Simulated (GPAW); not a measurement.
# Al K ELNES/XANES of AlHO2 (delta-AlOOH, Pmn2_1) from DFT

What does one-electron theory with a core hole give for the Al K edge of AlHO2 (delta-AlOOH, Pmn2_1)?

Calculated with GPAW 26.7.0; X-ray absorption from dipole matrix elements to empty bands, plane-wave PAW LDA.

## Step 1: The structure

Symmetry: Pmn2_1, No. 31, orthorhombic system. Conventional cell: a = 2.832 Å, b = 4.224 Å, c = 4.712 Å, α = 90.00°, β = 90.00°, γ = 90.00°. Nearest to Al lie 6 O at 1.86 to 2.03 Å. Nearest to O lie 1 H at 1.05 Å and 3 Al at 1.96 to 2.03 Å. O has 1 H at 1.50 Å and 3 Al at 1.86 to 1.88 Å nearest. Nearest to H lie 1 O at 1.05 Å. Farther neighbours and most contacts between anions are not listed.

As a file:

```xyz
8
Lattice="2.8320 0.0000 0.0000 0.0000 4.2242 0.0000 0.0000 0.0000 4.7125" Properties=species:S:1:pos:R:3 pbc="T T T"
Al    1.4160    1.1612    2.3562
Al    0.0000    3.0629    0.0000
O     1.4160    4.2208    4.0197
O     0.0000    0.0034    1.6635
O     1.4160    2.1066    0.7351
O     0.0000    2.1176    3.0914
H     1.4160    0.8440    4.6342
H     0.0000    3.3802    2.2780
```

## Step 2: The field without a hole

The ground state comes first: it tells whether the system has a gap, which decides how the excited electron is treated.

Contents of scf.py:

```python
import numpy as np
from ase import Atoms
from ase.parallel import parprint, paropen
from gpaw import GPAW, PW, FermiDirac, Mixer, MixerDif, setup_paths
from gpaw.test import gen
setup_paths.insert(0, '.')
gen('Al', name='nch1s', xcname='LDA', corehole=(1, 0, 0), write_xml=True)
from gpaw.mpi import world
world.barrier()

atoms = Atoms('Al2O4H2',
    cell=[[2.83203, 0, 0],
     [0, 4.22417, 0],
     [0, 0, 4.71247]],
    scaled_positions=[[0.5, 0.2749, 0.5],
     [0, 0.7251, 0],
     [0.5, 0.9992, 0.853],
     [0, 0.0008, 0.353],
     [0.5, 0.4987, 0.156],
     [0, 0.5013, 0.656],
     [0.5, 0.1998, 0.9834],
     [0, 0.8002, 0.4834]],
    pbc=True)
atoms.calc = calc = GPAW(legacy_gpaw=True, mode=PW(500), xc='LDA', setups={0: 'nch1s'},
    kpts={'size': (9, 6, 5), 'gamma': True}, occupations=FermiDirac(0.05),
    charge=0, mixer=Mixer(0.1, 5, 50), maxiter=150,
    convergence={'density': 0.0001}, txt='scf.txt')
energy = atoms.get_potential_energy() + calc.get_reference_energy()
ef = calc.get_fermi_level()
out = dict(energy=energy, fermi=ef, forces=atoms.get_forces().tolist())
parprint(f'all-electron energy {energy:.4f} eV, Fermi level {ef:.4f} eV')
ev = np.array([[calc.get_eigenvalues(k, s) for k in range(len(calc.get_ibz_k_points()))] for s in range(calc.get_number_of_spins())])
out['homo'], out['lumo'], out['counts'] = ev[ev < ef].max(), ev[ev > ef].min(), sorted(set((ev < ef).sum((0, 2)).tolist()))
out['filled'] = (ev[:, 0] < ef).sum(1).tolist()
import json
with paropen('out.json', 'w') as f:
    json.dump(out, f)
```

The run is started by

```bash
> OMP_NUM_THREADS=1 mpirun -n 4 gpaw python scf.py
```

Numbers of over 12 decimals in the logs are rounded to 6 here.

The log of the run:

```text
Input parameters:
  convergence: {density: 0.0001}
  kpts: {gamma: True,
         size: (9, 6, 5)}
  maxiter: 150
  mixer: {backend: pulay,
          beta: 0.1,
          method: separate,
          nmaxold: 5,
          weight: 50}
  mode: {ecut: 500.0,
         name: pw}
  occupations: {fixmagmom: False,
                name: fermi-dirac,
                width: 0.05}
  setups: {0: nch1s}

Initialize ...

[... PAW data sets ...]

Reference energy: -21292.732811  # eV

Spin-paired calculation

[... convergence settings ...]
Symmetries present (total): 2
  [... symmetry matrices ...]

270 k-points: 9 x 6 x 5 Monkhorst-Pack grid + [0.000000,1/12,0.000000]
80 k-points in the irreducible part of the Brillouin zone
       k-points in crystal coordinates                weights
   0:     0.00000000    0.00000000    0.00000000          1/270
   1:     0.00000000    0.00000000    0.20000000          2/270
   2:     0.00000000    0.00000000    0.40000000          2/270
   3:     0.00000000    0.16666667   -0.40000000          2/270
   4:     0.00000000    0.16666667   -0.20000000          2/270
   5:     0.00000000    0.16666667    0.00000000          2/270
   6:     0.00000000    0.16666667    0.20000000          2/270
   7:     0.00000000    0.16666667    0.40000000          2/270
   8:     0.00000000    0.33333333   -0.40000000          2/270
   9:     0.00000000    0.33333333   -0.20000000          2/270
          ...
  79:     0.44444444    0.50000000    0.40000000          4/270

Wave functions: Plane wave expansion
  Cutoff energy: 500.000 eV
  Number of coefficients (min, max): 1411, 1446
  Pulay-stress correction: 0.000000 eV/Ang^3 (de/decut=0.000000)
  Using FFTW library
  Wavefunction extrapolation:
    Improved wavefunction reuse through dual PAW basis

Occupation numbers: Fermi-Dirac:
  width: 0.0500  # eV

Eigensolver
   Davidson(niter=2)

Densities:
  Coarse grid: 15*24*25 grid
  Fine grid: 30*48*50 grid
  Total Charge: 0.000000

Density mixing:
  Method: separate
  Backend: pulay
  Linear mixing parameter: 0.1
  old densities: 5
  Width of damping distribution: 1.1
  Damping of long wavelength oscillations: 50

[... Hamiltonian set-up ...]
Number of atoms: 8
Number of atomic orbitals: 26
Number of bands in calculation: 24
Number of valence electrons: 32
Bands to converge: occupied

... initialized

Initializing position-dependent things.

Density initialized from atomic densities
Creating initial wave functions:
  24 bands from LCAO basis set

Positions:
   0 Al     1.416015    1.161224    2.356235    ( 0.0000,  0.0000,  0.0000)
   1 Al     0.000000    3.062946    0.000000    ( 0.0000,  0.0000,  0.0000)
   2 O      1.416015    4.220791    4.019737    ( 0.0000,  0.0000,  0.0000)
   3 O      0.000000    0.003379    1.663502    ( 0.0000,  0.0000,  0.0000)
   4 O      1.416015    2.106594    0.735145    ( 0.0000,  0.0000,  0.0000)
   5 O      0.000000    2.117576    3.091380    ( 0.0000,  0.0000,  0.0000)
   6 H      1.416015    0.843989    4.634243    ( 0.0000,  0.0000,  0.0000)
   7 H      0.000000    3.380181    2.278008    ( 0.0000,  0.0000,  0.0000)

Unit cell:
           periodic     x           y           z      points  spacing
  1. axis:    yes    2.832030    0.000000    0.000000    15     0.1888
  2. axis:    yes    0.000000    4.224170    0.000000    24     0.1760
  3. axis:    yes    0.000000    0.000000    4.712470    25     0.1885

  Lengths:   2.832030   4.224170   4.712470
  Angles:   90.000000  90.000000  90.000000

Effective grid spacing dv^(1/3) = 0.1843

iter:   1   -60.902525
iter:   2   -59.010705   -1.49  -0.78
iter:   3   -56.798816   -1.14  -0.88
iter:   4   -56.847412   -1.82  -1.23
iter:   5   -56.740689   -2.15  -1.59
iter:   6   -56.737204   -3.62  -2.39
iter:   7   -56.737048c  -5.06  -2.65
iter:   8   -56.737848c  -3.96  -2.72
iter:   9   -56.736544c  -4.25  -2.78
iter:  10   -56.736553c  -5.27  -3.62
iter:  11   -56.736533c  -6.02  -3.56
iter:  12   -56.736531c  -7.07  -3.87
iter:  13   -56.736530c  -7.00  -3.97
iter:  14   -56.736529c  -8.11c -4.08c

Converged after 14 iterations.

Dipole moment: (-0.000000, -0.000000, 1.128190) |e|*Ang

Energy contributions relative to reference atoms: (reference = -21292.732811)

Kinetic:        +46.822084
Potential:      -42.018096
External:        +0.000000
XC:             -61.648957
Entropy (-ST):   -0.000000
Local:           +0.108439
SIC:             +0.000000
--------------------------
Free energy:    -56.736529
Extrapolated:   -56.736529

Showing only first 2 kpts
 Kpt  Band  Eigenvalues  Occupancy
  0    14      4.88432    2.00000
  0    15      5.11227    2.00000
  0    16     11.02606    0.00000
  0    17     14.00438    0.00000

  1    14      4.53798    2.00000
  1    15      4.76332    2.00000
  1    16     11.65523    0.00000
  1    17     14.24071    0.00000

Fermi level: 6.36292

Gap: 5.914 eV
Transition (v -> c):
  (s=0, k=0, n=15, [0.00, 0.00, 0.00]) -> (s=0, k=0, n=16, [0.00, 0.00, 0.00])
No difference between direct/indirect transitions

Forces in eV/Ang:
  0 Al    0.00000   -0.22530   -0.10886
  1 Al    0.00000    0.22520   -0.10843
  2 O     0.00000   -0.00911   -0.04826
  3 O     0.00000    0.00912   -0.03305
  4 O     0.00000   -0.21256    0.01583
  5 O     0.00000    0.21262    0.00546
  6 H     0.00000    0.13240    0.13679
  7 H     0.00000   -0.13235    0.13625
Scalar-relativistic atomic LDA calculation for Al (Aluminium, Z=13)
Core hole in 1s state (1s occupation: 2.0)
450 radial gridpoints.
|------------------------------------------------|
|------------------------------------------------|
[... the atom generator's iteration count ...]

Energy contributions:
-------------------------
Kinetic:     +241.907748
XC:           -17.475820
Potential:   -466.184455
-------------------------
Total:       -241.752526

state      eigenvalue         ekin         rmax
-----------------------------------------------
1s^2.0 :   -55.275624    79.068605        0.079
2s^2.0 :    -3.950529    10.716381        0.498
2p^6.0 :    -2.562254     9.904148        0.428
3s^2.0 :    -0.287726     1.129441        2.062
3p^1.0 :    -0.102289     0.654006        2.636
-----------------------------------------------
(units: Bohr and Hartree)

Generating PAW setup
Kinetic energy of the core from tauc = 239.438228
Cutoffs:
rc(s)=2.050
rc(p)=2.050
rc(d)=2.050
rc(vbar)=1.845
rc(comp)=2.050
rc(nct)=2.050

Kinetic energy of the core states: 238.994859
Charge: 0.0
Core electrons: 10.0
Valence electrons: 3.0
Pseudo-core charge: 0.393537
Shape function alpha=2.380
Pseudo-electron charge 3.499916
state    eigenvalue         norm
--------------------------------
3s(2) :    -0.287726     1.053448
*s    :     0.712274
3p(1) :    -0.102289     0.999482
*p    :     0.897711
*d    :     0.000000
--------------------------------

Diagonalizing with gridspacing h=0.050

state   all-electron     PAW
-------------------------------
3s:      -0.287726    -0.287811
3p:      -0.102289    -0.102345
*d:                    0.027274
*f:                    0.064816
-------------------------------
all-electron energy -21349.4693 eV, Fermi level 6.3629 eV
```

The job ended after 12 s (4 MPI ranks of Arm Neoverse V2, shared host; peak memory 0.21 GiB).

The mesh shows a gap of 5.91 eV, so the hole is first treated in a charged cell, without the excited electron.

## Step 3: Spectrum without a core hole, Al atom 1

Without a hole the spectrum is the empty density of states of the right symmetry on the absorber, weighted by matrix elements. It needs only the small cell and serves as the baseline. The data set with a hole of occupation 0 only carries the core orbital.

The absorber has 2 O at 1.86 Å, 1 O at 1.88 Å, 2 O at 1.96 Å and 1 O at 2.03 Å (distorted octahedral, site symmetry m).

Contents of xas.py:

```python
import numpy as np
from ase import Atoms
from ase.parallel import parprint, paropen
from gpaw import GPAW, PW, FermiDirac, Mixer, MixerDif, setup_paths
from gpaw.test import gen
setup_paths.insert(0, '.')
gen('Al', name='nch1s', xcname='LDA', corehole=(1, 0, 0), write_xml=True)
from gpaw.mpi import world
world.barrier()

atoms = Atoms('Al2O4H2',
    cell=[[2.83203, 0, 0],
     [0, 4.22417, 0],
     [0, 0, 4.71247]],
    scaled_positions=[[0.5, 0.2749, 0.5],
     [0, 0.7251, 0],
     [0.5, 0.9992, 0.853],
     [0, 0.0008, 0.353],
     [0.5, 0.4987, 0.156],
     [0, 0.5013, 0.656],
     [0.5, 0.1998, 0.9834],
     [0, 0.8002, 0.4834]],
    pbc=True)
atoms.calc = calc = GPAW(legacy_gpaw=True, mode=PW(500), xc='LDA', setups={0: 'nch1s'},
    kpts={'size': (9, 6, 5), 'gamma': True}, occupations=FermiDirac(0.02),
    charge=0, mixer=Mixer(0.1, 5, 50), maxiter=150,
    convergence={'density': 0.0001}, txt='scf.txt')
energy = atoms.get_potential_energy() + calc.get_reference_energy()
ef = calc.get_fermi_level()
out = dict(energy=energy, fermi=ef, forces=atoms.get_forces().tolist())
parprint(f'all-electron energy {energy:.4f} eV, Fermi level {ef:.4f} eV')
ev = np.array([[calc.get_eigenvalues(k, s) for k in range(len(calc.get_ibz_k_points()))] for s in range(calc.get_number_of_spins())])
out['homo'], out['lumo'], out['counts'] = ev[ev < ef].max(), ev[ev > ef].min(), sorted(set((ev < ef).sum((0, 2)).tolist()))
out['filled'] = (ev[:, 0] < ef).sum(1).tolist()

from ase.units import Ha
from gpaw.xas import dipole_matrix_elements
nb = int(calc.get_number_of_electrons() / 2) + 37
top = nb
nscf = calc.fixed_density(kpts={'size': (6, 4, 4), 'gamma': True},
    convergence={'eigenstates': 1.0}, txt='nscf.txt')
nscf.diagonalize_full_hamiltonian(nbands=nb)
cell = atoms.cell.array
ops = [cell.T @ U.T @ np.linalg.inv(cell.T) for U in nscf.wfs.kd.symmetry.op_scc]
filled = [16]  # bands filled in the ground state, by spin
E = np.arange(-25, 34, 0.1)
fwhm = np.interp(E, [4, 25], [0.9, 3.5])
Y, X, zero, highest = 0, 0, 1e9, 1e9
for spin in range(nscf.get_number_of_spins()):
    wfs = nscf.wfs
    A = dipole_matrix_elements(wfs.setups[0])
    eps = np.zeros((wfs.kd.nibzkpts, nb))
    d = np.zeros((3, A.shape[1], wfs.kd.nibzkpts, nb), complex)
    for kpt in wfs.kpt_u:
        if kpt.s == spin and 0 in kpt.P_ani:
            eps[kpt.k] = kpt.eps_n * Ha
            d[:, :, kpt.k] = (kpt.weight * wfs.nspins / 2) ** 0.5 * np.inner(A, kpt.P_ani[0])
    world.sum(eps)
    world.sum(d)
    T = np.einsum('amkn,bmkn->abkn', d, d.conj()).real
    T = sum(np.einsum('ai,ijkn,bj->abkn', R, T, R) for R in ops) / len(ops)
    empty = np.ones_like(eps, bool) & (np.arange(nb) >= filled[spin])
    zero, highest = min(zero, eps[empty].min()), min(highest, eps[:, top - 1].min())
    lines = [(eps, T, empty)] if spin == 0 else lines + [(eps, T, empty)]
for eps, T, empty in lines:
    f = np.einsum('aakn->akn', T).reshape(3, -1)
    x = eps.ravel() - zero
    w = np.interp(x, E, fwhm) / 2.35482
    g = np.exp(-0.5 * ((E[:, None] - x) / w) ** 2) / (w * (2 * np.pi) ** 0.5)
    Y = Y + (f * empty.ravel()) @ g.T
    X = X + (f * ~empty.ravel()) @ g.T
out.update(E=E.round(2).tolist(), xas=Y.tolist(), xes=X.tolist(), zero=zero, valid=highest - zero, nk=len(eps), nb=nb)
for i in range(0, len(E), 10):
    parprint(f'{E[i]:7.2f}', *(f'{v:10.3e}' for v in Y[:, i]))
import json
with paropen('out.json', 'w') as f:
    json.dump(out, f)
```

The run is started by

```bash
> OMP_NUM_THREADS=1 mpirun -n 4 gpaw python xas.py
```

The log of the run:

```text
Input parameters:
  convergence: {density: 0.0001}
  kpts: {gamma: True,
         size: (9, 6, 5)}
  maxiter: 150
  mixer: {backend: pulay,
          beta: 0.1,
          method: separate,
          nmaxold: 5,
          weight: 50}
  mode: {ecut: 500.0,
         name: pw}
  occupations: {fixmagmom: False,
                name: fermi-dirac,
                width: 0.02}
  setups: {0: nch1s}

Initialize ...

[...]
*p    :     0.897711
*d    :     0.000000
--------------------------------

Diagonalizing with gridspacing h=0.050

state   all-electron     PAW
-------------------------------
3s:      -0.287726    -0.287811
3p:      -0.102289    -0.102345
*d:                    0.027274
*f:                    0.064816
-------------------------------
all-electron energy -21349.4693 eV, Fermi level 6.3129 eV
[...]
32.00  2.975e-06  3.009e-06  3.009e-06
  33.00  1.695e-06  1.921e-06  1.808e-06
[key lines of the parts left out:]
Converged after 14 iterations.
Dipole moment: (-0.000000, -0.000000, 1.128190) |e|*Ang
Free energy:    -56.736529
Fermi level: 6.31292
```

It took 82 s on 4 MPI ranks; peak memory 0.46 GiB; 5.5 min of CPU time.

The Al K spectrum, Al atom 1, no core hole (energy from the lowest empty level; intensity scaled to a mean of 1 over the first 20 eV; polarised curves are means over the symmetry-equivalent atoms):

```tsv
E (eV)	isotropic	ε ∥ x	ε ∥ y	ε ∥ z
-2.0	0.00	0.00	0.00	0.00
-1.4	0.00	0.00	0.00	0.00
-0.8	0.00	0.00	0.00	0.00
-0.2	0.00	0.00	0.00	0.00
0.4	0.00	0.00	0.00	0.00
1.0	0.01	0.01	0.02	0.01
1.6	0.03	0.02	0.04	0.03
2.2	0.08	0.04	0.11	0.08
2.8	0.31	0.20	0.39	0.34
3.4	0.67	0.52	0.81	0.67
4.0	0.93	0.61	1.27	0.93
4.6	0.90	0.55	1.28	0.88
5.2	0.77	0.47	0.91	0.91
5.8	0.77	0.49	0.88	0.94
6.4	0.97	0.60	1.20	1.10
7.0	1.16	0.75	1.19	1.55
7.6	1.50	1.04	1.29	2.16
8.2	2.08	1.78	1.89	2.58
8.8	2.58	2.77	2.58	2.40
9.4	2.77	3.23	2.97	2.10
10.0	2.65	3.00	2.75	2.19
10.6	2.15	2.44	1.86	2.13
11.2	1.47	1.83	0.98	1.61
11.8	1.00	1.43	0.60	0.98
12.4	0.85	1.35	0.61	0.58
13.0	0.85	1.42	0.70	0.44
13.6	0.87	1.44	0.72	0.45
14.2	0.86	1.32	0.72	0.54
14.8	0.85	1.10	0.79	0.68
15.4	0.86	0.91	0.89	0.80
16.0	0.86	0.78	0.94	0.85
16.6	0.80	0.66	0.91	0.83
17.2	0.73	0.56	0.83	0.79
17.8	0.67	0.49	0.75	0.78
18.4	0.67	0.50	0.68	0.82
19.0	0.69	0.55	0.63	0.90
19.6	0.73	0.63	0.60	0.96
20.2	0.75	0.68	0.60	0.96
20.8	0.74	0.70	0.61	0.91
21.4	0.72	0.70	0.62	0.83
22.0	0.70	0.70	0.64	0.75
22.6	0.67	0.69	0.65	0.68
23.2	0.66	0.69	0.66	0.63
23.8	0.65	0.69	0.67	0.59
24.4	0.66	0.69	0.71	0.57
25.0	0.69	0.71	0.79	0.59
25.6	0.74	0.71	0.88	0.63
26.2	0.78	0.70	0.95	0.68
26.8	0.79	0.67	0.99	0.72
27.4	0.78	0.63	0.97	0.73
28.0	0.73	0.58	0.89	0.71
```

Main maxima below 24 eV (height): 4.2 eV (0.96), 9.5 eV (2.77) and 20.3 eV (0.75). A K edge sees empty p states on the absorber.

The same matrix elements for filled bands give the Al K emission of Al atom 1 (ground-state approximation; energy from the lowest empty level, largest value 1):

```tsv
E (eV)	emission
-24.00	0.14
-23.25	0.10
-22.50	0.26
-21.75	0.11
-21.00	0.00
-20.25	0.00
-19.50	0.00
-18.75	0.00
-18.00	0.00
-17.25	0.00
-16.50	0.00
-15.75	0.00
-15.00	0.00
-14.25	0.00
-13.50	0.03
-12.75	0.29
-12.00	0.36
-11.25	0.26
-10.50	0.37
-9.75	0.68
-9.00	0.96
-8.25	0.90
-7.50	0.55
-6.75	0.24
-6.00	0.06
-5.25	0.00
-4.50	0.00
-3.75	0.00
-3.00	0.00
-2.25	0.00
-1.50	0.00
-0.75	0.00
0.00	0.00
0.75	0.00
1.50	0.00
2.25	0.00
3.00	0.00
```

Emission maxima: -22.4 eV (0.27), -12.4 eV (0.40) and -8.8 eV (1.00).

## Step 4: Supercell without a hole, the energy reference

The photon energy needs a difference of total energies, so the cell and mesh of the coming hole run are first run without a hole.

Edit scf.py of step 2 so:

```diff
@@ -10,17 +10,41 @@
 
-atoms = Atoms('Al2O4H2',
-    cell=[[2.83203, 0, 0],
-     [0, 4.22417, 0],
-     [0, 0, 4.71247]],
-    scaled_positions=[[0.5, 0.2749, 0.5],
-     [0, 0.7251, 0],
-     [0.5, 0.9992, 0.853],
-     [0, 0.0008, 0.353],
-     [0.5, 0.4987, 0.156],
-     [0, 0.5013, 0.656],
-     [0.5, 0.1998, 0.9834],
-     [0, 0.8002, 0.4834]],
+atoms = Atoms('Al8O16H8',
+    cell=[[0, 4.22417, 4.71247],
+     [0, -4.22417, 4.71247],
+     [5.66406, -4.22417, 0]],
+    scaled_positions=[[0.51245, 0.98755, 0.25],
+     [0.01245, 0.48755, 0.25],
+     [0.26245, 0.23755, 0.75],
+     [0.76245, 0.73755, 0.75],
+     [0.36255, 0.63745, 0],
+     [0.86255, 0.13745, 0],
+     [0.11255, 0.88745, 0.5],
+     [0.61255, 0.38745, 0.5],
+     [0.0511, 0.8019, 0.25],
+     [0.5511, 0.3019, 0.25],
+     [0.8011, 0.0519, 0.75],
+     [0.3011, 0.5519, 0.75],
+     [0.1769, 0.1761, 0],
+     [0.6769, 0.6761, 0],
+     [0.9269, 0.4261, 0.5],
+     [0.4269, 0.9261, 0.5],
+     [0.45235, 0.70365, 0.25],
+     [0.95235, 0.20365, 0.25],
+     [0.20235, 0.95365, 0.75],
+     [0.70235, 0.45365, 0.75],
+     [0.57865, 0.07735, 0],
+     [0.07865, 0.57735, 0],
+     [0.32865, 0.32735, 0.5],
+     [0.82865, 0.82735, 0.5],
+     [0.7166, 0.2668, 0.25],
+     [0.2166, 0.7668, 0.25],
+     [0.4666, 0.5168, 0.75],
+     [0.9666, 0.0168, 0.75],
+     [0.6418, 0.8416, 0],
+     [0.1418, 0.3416, 0],
+     [0.3918, 0.0916, 0.5],
+     [0.8918, 0.5916, 0.5]],
     pbc=True)
 atoms.calc = calc = GPAW(legacy_gpaw=True, mode=PW(500), xc='LDA', setups={0: 'nch1s'},
-    kpts={'size': (9, 6, 5), 'gamma': True}, occupations=FermiDirac(0.05),
+    kpts={'size': (3, 3, 3), 'gamma': True}, occupations=FermiDirac(0.02),
     charge=0, mixer=Mixer(0.1, 5, 50), maxiter=150,
```

The run is started by

```bash
> OMP_NUM_THREADS=1 mpirun -n 4 gpaw python scf.py
```

The log of the run:

```text
Input parameters:
  convergence: {density: 0.0001}
  kpts: {gamma: True,
         size: (3, 3, 3)}
  maxiter: 150
  mixer: {backend: pulay,
          beta: 0.1,
          method: separate,
          nmaxold: 5,
          weight: 50}
  mode: {ecut: 500.0,
         name: pw}
  occupations: {fixmagmom: False,
                name: fermi-dirac,
                width: 0.02}
  setups: {0: nch1s}

Initialize ...

[...]
--------------------------------
3s(2) :    -0.287726     1.053448
*s    :     0.712274
3p(1) :    -0.102289     0.999482
*p    :     0.897711
*d    :     0.000000
--------------------------------

Diagonalizing with gridspacing h=0.050

state   all-electron     PAW
-------------------------------
3s:      -0.287726    -0.287811
3p:      -0.102289    -0.102345
*d:                    0.027274
*f:                    0.064816
-------------------------------
all-electron energy -85397.8773 eV, Fermi level 6.3130 eV
[key lines of the parts left out:]
Converged after 17 iterations.
Dipole moment: (0.000001, -0.329729, 1.325152) |e|*Ang
Free energy:   -226.946106
Fermi level: 6.31299
```

Run time: 71 s. Hardware: 4 MPI ranks; peak memory 0.41 GiB.

Reference energy: -85397.877 eV with the cores included.

(Continued in part 2 of 2.)

[Banner, clock and machine lines of the logs are left out without a mark of their own.]

[Logs are printed without paths, hosts, clocks, repeated set-up lines and the standing remarks that a program may print on its own settings, such as how far it seeks lower states.]

[Hosts, paths, dates, database ids (printed as entryN), source tags and the programs' standing remarks are cut or masked in the printed files.]

[Lists of maxima count a maximum above −3 eV only where it reaches 4 % of the highest in the window and stands out from its surroundings by 2 % of it (1.5 % where it reaches 55 %); shoulders and weaker maxima are passed over, and of the rest the first, up to two pre-edge ones and the few strongest are named.]
